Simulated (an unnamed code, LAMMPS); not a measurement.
**A frame of liquid (Cs,Rb)Br from 1020 K, run at 900 K (90 atoms): a short ab initio trajectory**

Wanted: a short trajectory of a frame of liquid (Cs,Rb)Br from 1020 K, run at 900 K (90 atoms) with its pair distributions.

Main program and level: unnamed code; Kohn-Sham DFT, PBE, PAW (set soft_2), plane waves.

## Step 1: Starting point

The cell holds 90 atoms: 19 Cs, 26 Rb and 45 Br. Its edges and angles: a = 16.660 Å, b = 16.660 Å, c = 16.660 Å, α = 90.0°, β = 90.0°, γ = 90.0°. 90 atoms (19 Cs, 26 Rb, 45 Br) placed at random at 3 g/cm³, melted at 1800 K for 10 ps at fixed volume with the Lennard-Jones and Coulomb ion parameters for SPC/E (Joung and Cheatham, J. Phys. Chem. B 112, 9020 (2008)), full charges. Snapshot at the end of a hold of 20 ps at 1020 K and fixed volume.

Limits known from the start: The network of bonds at the start is that of the classical potential that made the cell, and needn't be the one that DFT or experiment would give. The cell was made at 1020 K but the dynamics is set to 900 K: the trajectory isn't one at 1020 K. The ion parameters were fitted for water, not for melts, so the starting structure of this cell may lie well off the real melt's. The Brillouin zone is sampled at Γ only, in a cell whose shortest periodic width is 17 Å. The levels lack spin–orbit coupling, which is large for the heavy elements here.

## Step 2: The classical run that made the cell

A classical potential supplies the starting structure, since it reaches far longer times than DFT.

This step: classical MD, Lennard-Jones and Coulomb ion parameters for SPC/E (Joung and Cheatham, J. Phys. Chem. B 112, 9020 (2008)), full charges (LAMMPS 22 Jul 2025 - Update 4).

Contents of in.lmp:

```
# melt-quench of Cs19Rb26Br45
units metal
atom_style charge
boundary p p p
region box block 0 16.6601 0 16.6601 0 16.6601
create_box 3 box
mass 1 132.9055   # Cs
mass 2 85.4678   # Rb
mass 3 79.9040   # Br
create_atoms 1 random 19 572181 NULL overlap 2.2 maxtry 2000
create_atoms 2 random 26 572188 NULL overlap 2.2 maxtry 2000
create_atoms 3 random 45 572195 NULL overlap 2.2 maxtry 2000
pair_style lj/cut/coul/long 9.0
pair_modify mix arithmetic tail yes
pair_coeff 1 1 0.003897 3.6010   # Cs
pair_coeff 2 2 0.019302 3.0950   # Rb
pair_coeff 3 3 0.001169 4.9017   # Br
set type 1 charge 1
set type 2 charge 1
set type 3 charge -1
kspace_style pppm 1.0e-4
neigh_modify delay 0 every 1 check yes
thermo_style custom step time temp pe press density
thermo_modify norm yes
timestep 0.002
thermo 100
min_style cg
minimize 1e-4 1e-4 200 2000
reset_timestep 0
velocity all create 1800 572182 mom yes dist gaussian
fix lim all nve/limit 0.05
fix lan all langevin 1800 1800 0.2 572183 zero yes
thermo 500
run 1000 post no
# [... 10 lines left out ...]
compute msd all msd com yes
thermo 2500
fix md all nvt temp 1020 1020 0.2
run 10000 post no
print "== T1020: mean square displacement over the hold $(c_msd[4]:%.2f) A^2"
unfix md
uncompute msd
write_dump all custom T1020.dump id type xs ys zs modify sort id
```

Launch:

```sh
> lmp -in in.lmp -log none -nocite
```

Numbers of over 12 decimals in the logs are rounded to 6 here.

Log:

```text
LAMMPS (22 Jul 2025 - Update 4)
Created orthogonal box = (0 0 0) to (16.6601 16.6601 16.6601)
Created 19 atoms
Created 26 atoms
Created 45 atoms
PPPM initialization ...
  G vector (1/distance) = 0.31385092
  grid = 12 12 12
  estimated relative force accuracy = 4.5059124e-05
   Step          Time           Temp          PotEng         Press         Density
         0   0              0              4.1602055      636836.73      2.9959941
        89   0.178          0             -3.2834963     -1452.8773      2.9959941
Minimization stats:
  Stopping criterion = energy tolerance
  Energy initial, next-to-last, final =
      4.16020549413246  -3.28323944428395  -3.28349626578955
  Force two-norm initial, final = 814.09905 0.33918479
  Iterations, force evaluations = 89 95
   Step          Time           Temp          PotEng         Press         Density
         0   0              1800          -3.2834963      3330.2665      2.9959941
       500   1              1877.589      -3.0940974      6339.0864      2.9959941
      1000   2              1730.849      -3.0896286      6823.309       2.9959941
   Step          Time           Temp          PotEng         Press         Density
      1000   2              1730.849      -3.0896286      6823.309       2.9959941
      1666   3.332          1759.3115     -3.0895938      13567.857      2.9959941
      2499   4.998          2074.1401     -3.048529       12846.345      2.9959941
      3332   6.664          1671.6415     -3.051278       7457.8366      2.9959941
      4165   8.33           1588.447      -3.1154297      8843.0004      2.9959941
      4998   9.996          1639.3045     -3.0677861      5469.1502      2.9959941
      5831   11.662         1810.1606     -3.0672209      11679.557      2.9959941
[... 1 line left out ...]
   Step          Time           Temp          PotEng         Press         Density
[... 5 lines left out ...]
   Step          Time           Temp          PotEng         Press         Density
[... 2 lines left out ...]
     12500   25             1081.133      -3.1700511      1859.3193      2.9959941
     15000   30             1007.4498     -3.1528514      1438.1097      2.9959941
     17500   35             1042.6243     -3.1748956      2825.7226      2.9959941
     18500   37             1061.3683     -3.199605      -1388.2518      2.9959941
== T1020: mean square displacement over the hold 19.00 A^2
```

Hardware: 1 thread of AMD EPYC 9R45, shared host.

## Step 3: Dynamics at 900 K

A Nosé–Hoover thermostat steers the temperature while disturbing the dynamics little. The time step is 2.0 fs.

Contents of input.yaml:

```yaml
crystal:
  lattice:
    - [16.6601, 0.0, 0.0]
    - [0.0, 16.6601, 0.0]
    - [0.0, 0.0, 16.6601]
  atoms:
    - { symbol: Cs, position: [0.67173, 0.166, 0.20538] }
    - { symbol: Cs, position: [0.70755, 0.16697, 0.55901] }
    - { symbol: Cs, position: [0.91254, 0.81938, 0.57549] }
    - { symbol: Cs, position: [0.69211, 0.96091, 0.73147] }
    - { symbol: Cs, position: [0.76116, 0.90041, 0.22906] }
    - { symbol: Cs, position: [0.25989, 0.795, 0.40818] }
    - { symbol: Cs, position: [0.92479, 0.15992, 0.71034] }
    - { symbol: Cs, position: [0.20525, 0.89792, 0.06101] }
    - { symbol: Cs, position: [0.1663, 0.51531, 0.31077] }
    - { symbol: Cs, position: [0.75776, 0.70345, 0.80267] }
    - { symbol: Cs, position: [0.09825, 0.35321, 0.54827] }
    - { symbol: Cs, position: [0.57332, 0.60782, 0.56542] }
    - { symbol: Cs, position: [0.90536, 0.49334, 0.73103] }
    - { symbol: Cs, position: [0.29005, 0.55532, 0.08999] }
    - { symbol: Cs, position: [0.81592, 0.38132, 0.36748] }
    - { symbol: Cs, position: [0.22332, 0.08191, 0.55528] }
    - { symbol: Cs, position: [0.5434, 0.42852, 0.21278] }
    - { symbol: Cs, position: [0.99779, 0.10795, 0.11918] }
    - { symbol: Cs, position: [0.53451, 0.09682, 0.93942] }
    - { symbol: Rb, position: [0.21904, 0.68603, 0.62984] }
    - { symbol: Rb, position: [0.29529, 0.35458, 0.69319] }
    - { symbol: Rb, position: [0.3821, 0.91247, 0.89521] }
    - { symbol: Rb, position: [0.96454, 0.16326, 0.40047] }
    - { symbol: Rb, position: [0.98627, 0.70475, 0.11456] }
    - { symbol: Rb, position: [0.24468, 0.14768, 0.88394] }
    - { symbol: Rb, position: [0.11138, 0.35182, 0.89871] }
    - { symbol: Rb, position: [0.07835, 0.92442, 0.78852] }
    - { symbol: Rb, position: [0.43634, 0.00087, 0.2195] }
    - { symbol: Rb, position: [0.59356, 0.72351, 0.00069] }
    - { symbol: Rb, position: [0.95578, 0.3809, 0.14007] }
    - { symbol: Rb, position: [0.39818, 0.89927, 0.64279] }
    - { symbol: Rb, position: [0.00177, 0.90003, 0.37859] }
    - { symbol: Rb, position: [0.8584, 0.90761, 0.98959] }
    - { symbol: Rb, position: [0.13889, 0.62428, 0.88984] }
    - { symbol: Rb, position: [0.46364, 0.3697, 0.96859] }
    - { symbol: Rb, position: [0.76988, 0.47204, 0.99611] }
    - { symbol: Rb, position: [0.38873, 0.58155, 0.7033] }
    - { symbol: Rb, position: [0.45719, 0.1497, 0.45476] }
    - { symbol: Rb, position: [0.79002, 0.20484, 0.95305] }
    - { symbol: Rb, position: [0.43327, 0.69203, 0.23783] }
    - { symbol: Rb, position: [0.68416, 0.35639, 0.68669] }
    - { symbol: Rb, position: [0.2424, 0.22029, 0.22912] }
    - { symbol: Rb, position: [0.68307, 0.88159, 0.45663] }
    - { symbol: Rb, position: [0.39016, 0.41804, 0.40905] }
    - { symbol: Rb, position: [0.72954, 0.6284, 0.30493] }
    - { symbol: Br, position: [0.3893, 0.73036, 0.52531] }
    - { symbol: Br, position: [0.49936, 0.42663, 0.62965] }
    - { symbol: Br, position: [0.80772, 0.71342, 0.00916] }
    - { symbol: Br, position: [0.09096, 0.55705, 0.7269] }
    - { symbol: Br, position: [0.7991, 0.4886, 0.2016] }
    - { symbol: Br, position: [0.54195, 0.54841, 0.36746] }
    - { symbol: Br, position: [0.73986, 0.02978, 0.36009] }
    - { symbol: Br, position: [0.92038, 0.38598, 0.91574] }
    - { symbol: Br, position: [0.6404, 0.32382, 0.04464] }
    - { symbol: Br, position: [0.7214, 0.04306, 0.02719] }
    - { symbol: Br, position: [0.12579, 0.26809, 0.07963] }
    - { symbol: Br, position: [0.27484, 0.25386, 0.46908] }
    - { symbol: Br, position: [0.37328, 0.82041, 0.10681] }
    - { symbol: Br, position: [0.02804, 0.37753, 0.32506] }
    - { symbol: Br, position: [0.52543, 0.55107, 0.08201] }
    - { symbol: Br, position: [0.25495, 0.99036, 0.75426] }
    - { symbol: Br, position: [0.09747, 0.06566, 0.29993] }
    - { symbol: Br, position: [0.32208, 0.40804, 0.21393] }
    - { symbol: Br, position: [0.16646, 0.22816, 0.73291] }
    - { symbol: Br, position: [0.01118, 0.0439, 0.56068] }
    - { symbol: Br, position: [0.46194, 0.18406, 0.21962] }
    - { symbol: Br, position: [0.7006, 0.51468, 0.81364] }
    - { symbol: Br, position: [0.35282, 0.98122, 0.42441] }
    - { symbol: Br, position: [0.22945, 0.68227, 0.24206] }
    - { symbol: Br, position: [0.7271, 0.1699, 0.74914] }
    - { symbol: Br, position: [0.69513, 0.75477, 0.61321] }
    - { symbol: Br, position: [0.10048, 0.53986, 0.06431] }
    - { symbol: Br, position: [0.29909, 0.48212, 0.8822] }
    - { symbol: Br, position: [0.04216, 0.83024, 0.96999] }
    - { symbol: Br, position: [0.86412, 0.23223, 0.24127] }
    - { symbol: Br, position: [0.60881, 0.26407, 0.41936] }
    - { symbol: Br, position: [0.31576, 0.74759, 0.77018] }
    - { symbol: Br, position: [0.24973, 0.50542, 0.5448] }
    - { symbol: Br, position: [0.89418, 0.85913, 0.7762] }
    - { symbol: Br, position: [0.58787, 0.8681, 0.85708] }
    - { symbol: Br, position: [0.90041, 0.32093, 0.59176] }
    - { symbol: Br, position: [0.34092, 0.03859, 0.03345] }
    - { symbol: Br, position: [0.96192, 0.89922, 0.16247] }
    - { symbol: Br, position: [0.57748, 0.01214, 0.58965] }
    - { symbol: Br, position: [0.5979, 0.7941, 0.26935] }
    - { symbol: Br, position: [0.79287, 0.50698, 0.50888] }
    - { symbol: Br, position: [0.98071, 0.12653, 0.91427] }
    - { symbol: Br, position: [0.11822, 0.83134, 0.52461] }
    - { symbol: Br, position: [0.41382, 0.227, 0.8372] }
    - { symbol: Br, position: [0.85032, 0.7777, 0.3928] }
kpoints:
  mp_grid: { grid: [1, 1, 1] }
hamiltonian:
  xc: pbe
scf:
  occupations: { method: fermi_dirac, width: 0.025 }
output:
  forces: true
  stress: true
md:
  timestep: 2.0
  n_steps: 40
  ensemble: nvt_nose_hoover
  temperature: 900
  initial_velocities: maxwell_boltzmann
  seed: 7916
```

Launch:

```sh
> dft run input.yaml --threads 4 --pin off --max-ram 8192MiB --backend cpu --events-out ev --progress --plain --runs-dir out
```

Log:

```text
Warning: md: disabling space-group detection — thermal motion breaks the input geometry's symmetry, so no spatial operation reduces the k-mesh or symmetrises the density; time reversal is kept, so that k and −k are solved as one point where they differ and the mesh holds both, and exact exchange and, on two spinor components, a DFT+U term hold to it where the run has them: [...]
Warning: output.stress: scf.convergence.dr2_threshold = 9e-8 eV (the default of an md: trajectory) is looser than the 9e-9 eV advised for a printed stress (1e-10 eV for each atom of the cell: 90). What an SCF threshold leaves in a stress goes as its square root, and in the free energy as the threshold itself, and one threshold admits the most on a small cell: [...]
Engine: dft, x86_64-unknown-linux-gnu
Pseudopotentials: kind: paw
Pseudopotential: Cs, paw, valence charge 9, recommended cutoff 420 eV (normal), Cs.paw
Pseudopotential: Rb, paw, valence charge 9, recommended cutoff 420 eV (normal), Rb.paw
Pseudopotential: Br, paw, valence charge 7, recommended cutoff 420 eV (normal), Br.paw
[... 5 lines on functional and potentials left out ...]
Crystal: 90 atoms, lattice volume = 4624.160 Å³
Basis set: ecut = 420 eV, 90447 PW (Γ), exchange–correlation on 240×240×240 points (8 copies of the dense FFT grid, shifted against one another)
Bands: 450, of which v1, the nominal top of the filled ones, is band 360 counted from 1 (359 counted from 0)
Symmetry: 1 space group operations
k-points: 1
[... 7 lines on functional and potentials left out ...]
Initial density: superposition of atomic densities (neutral atoms: chi_scale 0, normalization atom), corrected by the library's trained network
Initial wavefunctions: pseudopotential atomic-orbital guess
Functional: x = pbe(κ = 0.804, μ = 0.219515), c = pbe(β = 0.066725)
SCF iter   1: F=—  HF=-318083.796617 eV  |F-HF|=—  |Δ(HF+E_count)|=         —  Δρ=6.55e-4  dr2=9.21e-2  ethr=1.77e-3  ⟨swp⟩=8.0  Hψ=1890  notcnv=0  defer=75
preconditioner: auto → Resta (q_TF=auto, 2.001 Å⁻¹)  ε∞=2.5  [insulator: Δε(μ)=2.826 eV  Ē_g=11.267 eV  σ=0.025 eV  W_gap=1.00  n_scr=618 (ndim 8)  ℏωp=13.7 eV  f_vac=0.197  D(μ)=0.00/eV (n_scr^D=0)  ε∞_Penn≈2.5]
SCF iter   2: F=—  HF=-318083.760835 eV  |F-HF|=—  |Δ(HF+E_count)|=   3.58e-2  Δρ=3.21e-4  dr2=2.17e-2  ethr=1.28e-5  ⟨swp⟩=4.0  Hψ=1174  notcnv=0  defer=83
SCF iter   3: F=—  HF=-318083.757738 eV  |F-HF|=—  |Δ(HF+E_count)|=   3.10e-3  Δρ=1.32e-4  dr2=2.71e-3  ethr=3.02e-6  ⟨swp⟩=2.0  Hψ=645  notcnv=0  defer=83
SCF iter   4: F=—  HF=-318083.757641 eV  |F-HF|=—  |Δ(HF+E_count)|=   9.68e-5  Δρ=4.35e-5  dr2=1.95e-4  ethr=3.76e-7  ⟨swp⟩=2.0  Hψ=681  notcnv=0  defer=83
SCF iter   5: F=—  HF=-318083.757685 eV  |F-HF|=—  |Δ(HF+E_count)|=   4.41e-5  Δρ=1.27e-5  dr2=1.50e-5  ethr=2.71e-8  ⟨swp⟩=2.0  Hψ=682  notcnv=0  defer=83
SCF iter   6: F=—  HF=-318083.757956 eV  |F-HF|=—  |Δ(HF+E_count)|=   2.71e-4  Δρ=2.95e-6  dr2=8.14e-7  ethr=2.08e-9  ⟨swp⟩=2.0  Hψ=757  notcnv=0  defer=83
SCF iter   7: F=-318083.757956 eV  HF=-318083.757956 eV  |F-HF|=9.43e-9  |Δ(HF+E_count)|=   5.27e-7  Δρ=8.63e-7  dr2=7.67e-8  ethr=1.25e-11  ⟨swp⟩=5.0  Hψ=1686  notcnv=0
SCF 1 converged in 7 iterations: F = -318083.757956 eV  dr2 = 7.67e-8
[... from here on, the SCF cycles and remarks between the steps are left out, and one step in 2 is shown ...]
md step     0: t =     0.00 fs  T =   900.0 K  F+E_penalty+E_count = -318083.75795625 eV  E_kin = 10.353726 eV  conserved = -318073.40423034 eV  P_inst = 0.9911 GPa  (7 SCF iters)
md step     1: t =     2.00 fs  T =   900.7 K  F+E_penalty+E_count = -318083.76561826 eV  E_kin = 10.361402 eV  conserved = -318073.40421527 eV  P_inst = 0.9893 GPa  (6 SCF iters)
md step     3: t =     6.00 fs  T =   902.0 K  F+E_penalty+E_count = -318083.78084229 eV  E_kin = 10.376631 eV  conserved = -318073.40418428 eV  P_inst = 0.9850 GPa  (6 SCF iters)
[...]
md step    11: t =    22.00 fs  T =   909.2 K  F+E_penalty+E_count = -318083.86570506 eV  E_kin = 10.460096 eV  conserved = -318073.40414966 eV  P_inst = 0.9585 GPa  (2 SCF iters)
md step    13: t =    26.00 fs  T =   911.7 K  F+E_penalty+E_count = -318083.89518369 eV  E_kin = 10.488511 eV  conserved = -318073.40417252 eV  P_inst = 0.9500 GPa  (2 SCF iters)
md step    15: t =    30.00 fs  T =   914.3 K  F+E_penalty+E_count = -318083.92598810 eV  E_kin = 10.517784 eV  conserved = -318073.40420959 eV  P_inst = 0.9411 GPa  (2 SCF iters)
md step    17: t =    34.00 fs  T =   916.7 K  F+E_penalty+E_count = -318083.95569598 eV  E_kin = 10.545395 eV  conserved = -318073.40425269 eV  P_inst = 0.9320 GPa  (2 SCF iters)
md step    19: t =    38.00 fs  T =   918.7 K  F+E_penalty+E_count = -318083.98138030 eV  E_kin = 10.568316 eV  conserved = -318073.40429900 eV  P_inst = 0.9232 GPa  (3 SCF iters)
md step    21: t =    42.00 fs  T =   920.0 K  F+E_penalty+E_count = -318083.99991776 eV  E_kin = 10.583335 eV  conserved = -318073.40434825 eV  P_inst = 0.9148 GPa  (2 SCF iters)
md step    23: t =    46.00 fs  T =   920.3 K  F+E_penalty+E_count = -318084.00828696 eV  E_kin = 10.587371 eV  conserved = -318073.40439020 eV  P_inst = 0.9072 GPa  (2 SCF iters)
md step    25: t =    50.00 fs  T =   919.5 K  F+E_penalty+E_count = -318084.00380611 eV  E_kin = 10.577708 eV  conserved = -318073.40443087 eV  P_inst = 0.9006 GPa  (2 SCF iters)
[...]
md step    33: t =    66.00 fs  T =   901.2 K  F+E_penalty+E_count = -318083.82185058 eV  E_kin = 10.367689 eV  conserved = -318073.40450411 eV  P_inst = 0.8891 GPa  (2 SCF iters)
md step    35: t =    70.00 fs  T =   892.6 K  F+E_penalty+E_count = -318083.73107734 eV  E_kin = 10.268841 eV  conserved = -318073.40451089 eV  P_inst = 0.8906 GPa  (2 SCF iters)
md step    37: t =    74.00 fs  T =   882.5 K  F+E_penalty+E_count = -318083.62204398 eV  E_kin = 10.151837 eV  conserved = -318073.40451293 eV  P_inst = 0.8938 GPa  (2 SCF iters)
md step    39: t =    78.00 fs  T =   870.8 K  F+E_penalty+E_count = -318083.49530961 eV  E_kin = 10.017599 eV  conserved = -318073.40451364 eV  P_inst = 0.8988 GPa  (2 SCF iters)
md step    40: t =    80.00 fs  T =   864.4 K  F+E_penalty+E_count = -318083.42557115 eV  E_kin = 9.944413 eV  conserved = -318073.40451248 eV  P_inst = 0.9019 GPa  (6 SCF iters)
SCF converged after 6 iterations
Free energy (F): -318083.425571 eV
Harris-Foulkes:  -318083.425571 eV  (|F-HF|=6.93e-9)
Internal energy: -318083.425571 eV  (E = F + TS)
E sigma→0 (E₀):  -318083.425571 eV
Fermi energy:    2.622206 eV
--- Per-component energies (eV) ---
  E_band       = -5124.663603
  E_kinetic    = 13760.582148
  E_local      = -37043.170045  (includes V_loc(G=0)·N_el)
  E_nonlocal   = 8233.495519
  E_hartree    = 11238.876284
  E_xc         = -18654.804938
  E_vxc        = -10678.913900  (∫ρ·V_xc dr)
  E_paw        = -265431.721048  (= ΣΔE_a)
  E_vpaw       = -1874.409535  (= ΣTr[D̂ρ^β])
  E_aug_tail   = -0.000056  (compensation charges beyond the density's cutoff)
  E_ewald      = -30186.683435
  E_smearing   = -0.000000  (= −TS)
  E_closure    = 0.000000  (closes the sum)
  Σ components = -318083.425571   (vs F -318083.425571, Δ=0.00e0)
--- Forces (eV/Å), atoms counted from 1 ---
  atom   1  Cs     0.02627425     0.30741783     0.25436205
  atom   2  Cs     0.02178861    -0.06757160    -0.19845861
  atom   3  Cs    -0.02454551    -0.07455677     0.19364526
  atom   4  Cs     0.12790176     0.06508942    -0.06115015
  atom   5  Cs    -0.14018629    -0.05920313     0.13617317
  atom   6  Cs    -0.04702278     0.34862298     0.33161907
  atom   7  Cs    -0.02309690     0.26539300     0.09559596
  atom   8  Cs     0.01926477     0.13437148     0.37311366
  atom   9  Cs     0.28488790     0.36847372     0.02123719
  atom  10  Cs    -0.05550337    -0.27531774     0.31904858
  atom  11  Cs     0.06919876     0.08362658     1.49934741
  atom  12  Cs     0.50917616    -0.43004080     0.28997797
  atom  13  Cs    -0.17925721    -0.09232102    -0.04326507
  atom  14  Cs    -0.01104972    -0.48443842    -0.76493980
[...]
atom  89  Br    -0.07088043    -0.19704208     0.09462082
  atom  90  Br    -0.45672111    -0.21257173    -0.19112581
  max |Σ_I F_I| component: 4.48e-6 eV/Å
--- Stress (GPa, compression-positive) ---
        0.457785       0.041638       0.056847
        0.041638       0.861506      -0.039674
        0.056847      -0.039674       0.689601
  P = ⅓ Tr σ = 0.6696 GPa (6.696 kbar)
--- MD trajectory: 40 steps, t = 0.0 → 80.0 fs ---
  final state: T = 864.4 K   F+E_penalty+E_count = -318083.42557115 eV   E_kin = 9.944413 eV
  conserved energy: peak-to-peak 3.761e-4 eV (4.179e-6 eV/atom) over 80.0 fs
```

It took 6.6 min on 4 threads of AMD EPYC 9R45, shared host; peak memory 6.1 GiB.

The program notes that the SCF threshold is loose for the stress and it switched symmetry off.

The trajectory, sampled:

```
time (fs)  T (K)  potential (meV/atom)  conserved (meV/atom)
      0.0    900                   0.0                  0.00
      6.0    902                  -0.3                  0.00
     10.0    903                  -0.4                  0.00
     16.0    906                  -0.8                  0.00
     22.0    909                  -1.2                  0.00
     26.0    912                  -1.5                  0.00
     32.0    915                  -2.0                  0.00
     38.0    919                  -2.5                  0.00
     42.0    920                  -2.7                  0.00
     48.0    920                  -2.8                  0.00
     54.0    917                  -2.5                  0.00
     58.0    914                  -2.1                  0.00
     64.0    905                  -1.1                  0.00
     70.0    893                   0.3                  0.00
     74.0    882                   1.5                  0.00
     80.0    864                   3.7                  0.00
```

Mean square displacement from the first frame to the last: Cs 0.085 Å², Rb 0.14 Å², Br 0.19 Å².

[end of part 1 of 3]

[Logs are printed without paths, hosts, clocks, repeated set-up lines and the standing remarks that a program may print on its own settings, such as how far it seeks lower states.]

[Hosts, paths, dates, database ids (printed as entryN), source tags and the programs' standing remarks are cut or masked in the printed files.]
